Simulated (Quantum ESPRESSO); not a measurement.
# BaO (Fm-3m): phonons by level of theory, part 6 of 6

How much do the vibrations of BaO (Fm-3m) move from one level of theory to another?

Quantum ESPRESSO 7.5; DFT LDA, scalar-relativistic, plane waves, PseudoDojo norm-conserving pseudopotentials.

So far, mean static dielectric tensor (ions relaxed, fixed cell): step 6 (zone-centre analysis) 73.6; step 11 (PBE PseudoDojo norm-conserving, cell volume +7.8 %) 91.2; step 17 (PBE D3(BJ) GBRV ultrasoft, cell volume +5.4 %, cutoff 45 Ry) 63.2; step 22 (Wu-Cohen GBRV ultrasoft, cell volume +3.5 %, cutoff 45 Ry) 69.4; step 27 (vdW-DF-cx GBRV ultrasoft, cell volume +3.9 %, cutoff 45 Ry) 54.5.

The database entry behind the starting cell differs from later determinations by our own check (about 0.7 % short), so it need not match the best structure at ambient conditions.

## 29. Relaxation, LDA, JTH PAW

The potential files change with the level, under the same file names as before.

This step: DFT LDA, scalar-relativistic, plane waves, JTH PAW pseudopotentials (Quantum ESPRESSO 7.5).

relax.in

```
&control
   calculation = 'vc-relax'
   prefix = 'x'
   outdir = './tmp'
   pseudo_dir = './pseudo'
   tprnfor = .true.
   tstress = .true.
   forc_conv_thr = 2.0d-05
   etot_conv_thr = 1.0d-07
   nstep = 40
/
&system
   ibrav = 2
   celldm(1) = 10.30297571
   nat = 2
   ntyp = 2
   ecutwfc = 60
   ecutrho = 300.0
   occupations = 'fixed'
   nbnd = 10
/
&electrons
   conv_thr = 1.0d-11
   mixing_beta = 0.7
   electron_maxstep = 100
/
&ions
/
&cell
   press_conv_thr = 0.2
/
ATOMIC_SPECIES
 Ba    137.3270  Ba.upf
 O      15.9990  O.upf
ATOMIC_POSITIONS crystal
 Ba     0.000000000   0.000000000   0.000000000
 O      0.500000000   0.500000000   0.500000000
K_POINTS automatic
 10 10 10 0 0 0
```

Run with:

```console
> OMP_NUM_THREADS=1 mpirun -n 4 pw.x -nk 4 -in relax.in > relax.out
```

The log of the run:

```text
[banners, grids, parts of the stress and lines that vanish by symmetry left out]
[banner, memory and clock lines left out]
Program PWSCF v.7.5

[...]
kinetic-energy cutoff     =      60.0000  Ry
     charge density cutoff     =     300.0000  Ry
     scf convergence threshold =      1.0E-11
[...]
energy convergence thresh.=      1.0E-07
     force convergence thresh. =      2.0E-05
     press convergence thresh. =      2.0E-01
     Exchange-correlation= SLA PW NOGX NOGC
                           (   1   4   0   0   0   0   0)
[...]
48 Sym. Ops., with inversion, found
[...]
number of k points=    47
[...]
End of self-consistent calculation
[...]
highest occupied, lowest unoccupied level (ev):     8.9923   10.6703
!    total energy              =    -464.55067126 Ry
[...]
convergence has been achieved in  15 iterations
[...]
kinetic-energy cutoff     =      60.0000  Ry
     charge density cutoff     =     300.0000  Ry
     scf convergence threshold =      1.0E-13
[...]
press convergence thresh. =      2.0E-01
     Exchange-correlation= SLA PW NOGX NOGC
                           (   1   4   0   0   0   0   0)
[...]
48 Sym. Ops., with inversion, found
[...]
number of k points=    47
[...]
End of self-consistent calculation
[...]
highest occupied, lowest unoccupied level (ev):     8.8911   10.5972
!    total energy              =    -464.55073626 Ry
[...]
convergence has been achieved in  18 iterations
[...]
atom    1 type  1   force =     0.00000000    0.00000000    0.00000000
     atom    2 type  2   force =     0.00000000    0.00000000   -0.00000000
     Total force =     0.000000     Total SCF correction =     0.000000
[...]
total   stress  (Ry/bohr**3)                   (kbar)     P=        0.04
[...]
XML data file, charge density, pseudopotentials, collected wavefunctions
```

Wall time 36 s (4 MPI ranks of Arm Neoverse V1, shared host); 2.4 min of CPU time.

Relaxation path:

```
step  energy less that of the first step (eV)  largest force (eV/Å)  pressure (GPa)  volume (Å³)
   1                                   0.0000                0.0000            0.59        40.52
   2                                  -0.0004                0.0000            0.33        40.64
   3                                  -0.0005                0.0000            0.04        40.77
   4                                  -0.0005                0.0000            0.00        40.79
   5                                  -0.0005                0.0000            0.00        40.79
   6                                  -0.0009                0.0000            0.00        40.79
```

```csv
"conventional cell, symmetrised",before,after,change
a (Å),5.452,5.464,+0.2 %
b (Å),5.452,5.464,+0.2 %
c (Å),5.452,5.464,+0.2 %
volume (Å³/atom),20.26,20.40,+0.7 %
```

Final coordinates:

```xyz
2
Lattice="-2.7322 0.0000 2.7322 0.0000 2.7322 2.7322 -2.7322 2.7322 0.0000" Properties=species:S:1:pos:R:3 pbc="T T T"
Ba    0.0000    0.0000    0.0000
O    -2.7322    2.7322    2.7322
```

Numbers from this step:

```yaml
volume_per_atom: 20.40 Å³
pressure: 0.004 GPa
gap_on_the_k_mesh: 1.706 eV
```

The volume changes by +0.7 % from the cell with which this run began.

## 30. Ground state, LDA, JTH PAW

scf.in

```
&control
   calculation = 'scf'
   prefix = 'x'
   outdir = './tmp'
   pseudo_dir = './pseudo'
   tprnfor = .true.
   tstress = .true.
/
&system
   ibrav = 2
   celldm(1) = 10.32632456
   nat = 2
   ntyp = 2
   ecutwfc = 50.0
   ecutrho = 250.0
   occupations = 'fixed'
   nbnd = 10
/
&electrons
   conv_thr = 1.0d-12
   mixing_beta = 0.7
   electron_maxstep = 100
/
ATOMIC_SPECIES
 Ba    137.3270  Ba.upf
 O      15.9990  O.upf
ATOMIC_POSITIONS crystal
 Ba     0.000000000   0.000000000   0.000000000
 O      0.500000000   0.500000000   0.500000000
K_POINTS automatic
 12 12 12 0 0 0
```

Run with:

```console
> OMP_NUM_THREADS=1 mpirun -n 4 pw.x -nk 4 -in scf.in > scf.out
```

The log of the run:

```text
[banners, grids, parts of the stress and lines that vanish by symmetry left out]
[banner, memory and clock lines left out]
Program PWSCF v.7.5

[...]
kinetic-energy cutoff     =      50.0000  Ry
     charge density cutoff     =     250.0000  Ry
     scf convergence threshold =      1.0E-12
[...]
Exchange-correlation= SLA PW NOGX NOGC
                           (   1   4   0   0   0   0   0)
[...]
48 Sym. Ops., with inversion, found
[...]
number of k points=    72
[...]
End of self-consistent calculation
[...]
highest occupied, lowest unoccupied level (ev):     8.8918   10.5973
!    total energy              =    -464.54953773 Ry
[...]
convergence has been achieved in  15 iterations
[...]
atom    1 type  1   force =    -0.00000000   -0.00000000   -0.00000000
     atom    2 type  2   force =     0.00000000    0.00000000    0.00000000
     Total force =     0.000000     Total SCF correction =     0.000000
[...]
total   stress  (Ry/bohr**3)                   (kbar)     P=        0.37
[...]
XML data file, charge density, pseudopotentials, collected wavefunctions
```

The job ended after 11 s (4 MPI ranks; 43 s of CPU time).

This step gave:

- pressure: 0.037 GPa

## 31. Zone-centre response, LDA, JTH PAW

It starts from a fresh copy of the ground state of step 30.

ph.in

```
phonons
&inputph
   prefix = 'x'
   outdir = './tmp'
   fildyn = 'g.dyn'
   tr2_ph = 1.0d-18
   epsil = .true.
/
0.000000000000 0.000000000000 0.000000000000
```

Run with:

```console
> OMP_NUM_THREADS=1 mpirun -n 4 ph.x -nk 4 -in ph.in > ph.out
```

The log of the run:

```text
[banners, grids, parts of the stress and lines that vanish by symmetry left out]
[banner, memory and clock lines left out]
Program PHONON v.7.5

[...]
Exchange-correlation= PW
                           (   1   4   0   0   0   0   0)
[...]
kinetic-energy cut-off    =      50.0000  Ry
     charge density cut-off    =     250.0000  Ry
     convergence threshold     =      1.0E-18
[...]
Exchange-correlation= PW
                           (   1   4   0   0   0   0   0)
[...]
q = (   0.0000000   0.0000000   0.0000000 )
     49 Sym.Ops. (with q -> -q+G )
     G cutoff =  675.2612  (  18421 G-vectors)     FFT grid: ( 40, 40, 40)
     G cutoff =  540.2090  (  13323 G-vectors)  smooth grid: ( 36, 36, 36)
     number of k points=    72
[...]
Mode symmetry, O_h (m-3m)  point group:
[...]
Dielectric constant
[...]
End of electric fields calculation
          Dielectric constant in cartesian axis
[...]
Ey  (        0.00000        2.79393        0.00000 )
      Ez  (        0.00000        0.00000        2.79393 )
           atom    2  O     Mean Z*:       -2.79260
      Ex  (       -2.79260        0.00000        0.00000 )
      Ey  (        0.00000       -2.79260       -0.00000 )
      Ez  (        0.00000       -0.00000       -2.79260 )
          Effective charges Sum: Mean:        0.00133
[...]
Effective charges (d Force / dE) in cartesian axis with asr applied:
           atom    1  Ba    Mean Z*:        2.79327
[...]
atom    2  O     Mean Z*:       -2.79327
[...]
q = (    0.000000000   0.000000000   0.000000000 )
[...]
freq (    1) =      -0.016703 [THz] =      -0.557163 [cm-1]
     freq (    2) =      -0.016703 [THz] =      -0.557163 [cm-1]
     freq (    3) =      -0.016703 [THz] =      -0.557163 [cm-1]
     freq (    4) =       3.270437 [THz] =     109.090020 [cm-1]
     freq (    5) =       3.270437 [THz] =     109.090020 [cm-1]
     freq (    6) =       3.270437 [THz] =     109.090020 [cm-1]
[...]
Mode symmetry, O_h (m-3m)  point group:
     freq (   1-   3) =         -0.6  [cm-1]   --> T_1u G_15  G_4- I
     freq (   4-   6) =        109.1  [cm-1]   --> T_1u G_15  G_4- I
```

Run time: 2.5 min. Hardware: 4 MPI ranks.

Read from the output:

```
miss of the charge sum rule                                       : 0.001330 e
largest acoustic frequency at the zone centre before the sum rule : -0.56 cm⁻¹
highest optical zone-centre mode (no LO-TO term)                  : 109.1 cm⁻¹
lowest optical zone-centre mode                                   : 109.1 cm⁻¹
mean high-frequency dielectric constant                           : 4.365
largest Born charge in size (third of the trace)                  : 2.794 e
```

Born charge (rows field, columns displacement), before the sum rule (e), principal values of the symmetric part by kind of site:

```
atom  atoms with these values    low  middle   high   mean
 Ba1                        1   2.79    2.79   2.79   2.79
  O2                        1  -2.79   -2.79  -2.79  -2.79
```

In full for O2:

```
-2.79  0.00  0.00
 0.00 -2.79  0.00
 0.00  0.00 -2.79
```

The acoustic modes at Γ come out as far as 0.6 cm⁻¹ from zero, where they should vanish, a small numerical error; the Born charges miss their sum rule by 0.0013 e, which is good.

## 32. Zone-centre analysis, LDA, JTH PAW

dynmat.in

```
&input
   fildyn = 'g.dyn'
   asr = 'simple'
   fileig = 'dynmat.eig'
   lperm = .true.
/
```

Run with:

```console
> dynmat.x -in dynmat.in > dynmat.out
```

The log of the run:

```text
[banners, grids, parts of the stress and lines that vanish by symmetry left out]
[banner, memory and clock lines left out]
Program DYNMAT v.7.5

     Reading Dynamical Matrix from file g.dyn
     ...Force constants read
     ...epsilon and Z* read
     A direction for q was not specified:TO-LO splitting will be absent

     Polarizability (A^3 units)
     multiply by 0.471344 for Clausius-Mossotti correction
        10.922621    0.000000    0.000000
         0.000000   10.922621   -0.000000
[...]
IR activities are in (D/A)^2/amu units

# mode   [cm-1]    [THz]      IR
    1     -0.00   -0.0000    0.0000
    2     -0.00   -0.0000    0.0000
    3      0.00    0.0000    0.0000
    4    109.10    3.2709   12.5620
    5    109.10    3.2709   12.5620
    6    109.10    3.2709   12.5620

Electronic dielectric permittivity tensor (relative, adimensional)
[...]
... with zone-center polar mode contributions
[...]
-0.000000   59.540619    0.000000
        -0.000000    0.000000   59.540619
```

The job ended after 0.46 s (1 thread).

Read from the output:

- mean static dielectric constant: 59.54

Unit eigenvectors of the mass-weighted matrix after the sum rule; no LO-TO term. The modes at Γ (shares of kinetic energy by element, %):

| mode | frequency (cm⁻¹) | symmetry | Ba % | O % |
| --- | --- | --- | --- | --- |
| 1 | 0.0 | acoustic | 90 | 10 |
| 2 | 0.0 | acoustic | 90 | 10 |
| 3 | 0.0 | acoustic | 90 | 10 |
| 4 | 109.1 | T1u | 10 | 90 |
| 5 | 109.1 | T1u | 10 | 90 |
| 6 | 109.1 | T1u | 10 | 90 |

With LDA and JTH PAW the highest optical mode lies at 109 cm⁻¹, +11.5 % from the first level, in a cell 0.7 % larger.

## 33. The ladder

Simple sum rule. Levels:

| functional | potentials | ecutwfc (Ry) | k mesh | volume (Å³/atom) | pressure (GPa) | gap (eV) | optical mode 1 (cm⁻¹) | optical mode 2 (cm⁻¹) | optical mode 3 (cm⁻¹) | mean ε∞ | CPU time (s) |
| --- | --- | --- | --- | --- | --- | --- | --- | --- | --- | --- | --- |
| LDA | PseudoDojo norm-conserving | 84 | 12x12x12 | 20.26 | -0.02 | 1.698 | 97.84 | 97.84 | 97.84 | 4.328 | 1421 |
| PBE | PseudoDojo norm-conserving | 84 | 12x12x12 | 21.84 | -0.01 | 2.1 | 82.06 | 82.06 | 82.06 | 4.214 | 1457 |
| PBE+D3(BJ) | GBRV ultrasoft | 45 | 12x12x12 | 21.35 | 0.05 | 2.059 | 101.9 | 101.9 | 101.9 | 4.21 | 448.6 |
| Wu-Cohen GGA | GBRV ultrasoft | 45 | 12x12x12 | 20.96 | 0.04 | 1.868 | 98.61 | 98.61 | 98.61 | 4.311 | 440.8 |
| vdW-DF-cx | GBRV ultrasoft | 45 | 12x12x12 | 21.05 | 0.05 | 1.965 | 111.7 | 111.7 | 111.7 | 4.247 | 683.9 |
| LDA | JTH PAW | 50 | 12x12x12 | 20.4 | 0.04 | 1.706 | 109.1 | 109.1 | 109.1 | 4.365 | 645 |

## 34. Summary of results

```yaml
space_group_after_relaxation: Fm-3m
volume_per_atom: 20.3 Å³
gap_on_the_k_mesh: 1.70 eV
highest_optical_zone_centre_mode_no_lo_to_term: 97.8 cm⁻¹
highest_mode_moved_by_the_lo_to_term: 403.3 cm⁻¹
mean_high_frequency_dielectric_constant: 4.33
largest_born_charge_in_size_third_of_the_trace: 2.80 e
mean_static_dielectric_constant: 73.6
imaginary_optical_modes_at_the_zone_centre_first_level_no_q_mesh_in_this_session: none
highest_listed_optical_mode_lda_with_pseudodojo_nc: 97.84 cm⁻¹
highest_listed_optical_mode_pbe_with_pseudodojo_nc: 82.06 cm⁻¹
highest_listed_optical_mode_pbe_d3_bj_with_gbrv_ultrasoft: 101.9 cm⁻¹
highest_listed_optical_mode_wu_cohen_gga_with_gbrv_ultrasoft: 98.61 cm⁻¹
highest_listed_optical_mode_vdw_df_cx_with_gbrv_ultrasoft: 111.7 cm⁻¹
highest_listed_optical_mode_lda_with_jth_paw: 109.1 cm⁻¹
```

Counted from their means, the levels span 7.6 % in volume and 29.6 % in the highest listed mode. At the LDA level the optical modes of BaO (Fm-3m) at the zone centre (no LO-TO term) lie at 98 cm⁻¹. Along the directions run, the highest mode that the macroscopic field moves lies at 403 cm⁻¹. Lattice motion raises the mean dielectric constant from 4.328 to 73.56. The Born charge of O is -2.796 e against a formal charge of -2: displacements drive charge along the bonds, a mark of mixed ionic and covalent bonding and of large LO-TO splittings. The Lyddane-Sachs-Teller relation holds: (ωLO/ωTO)² is 16.99 and ε₀/ε∞ is 17.00. These are harmonic frequencies at zero temperature: anharmonic shifts and linewidths and thermal expansion are left out. Spin-orbit coupling is left out, which can matter for the heavy elements here. The published file for Ba has no f projectors, which tends to make oxide cells too large.

[Host names and launcher messages were left out of these logs when they were recorded.]

[Logs are printed without paths, hosts, clocks, repeated set-up lines and the standing remarks that a program may print on its own settings, such as how far it seeks lower states.]

[Hosts, paths, dates, database ids (printed as entryN), source tags and the programs' standing remarks are cut or masked in the printed files.]
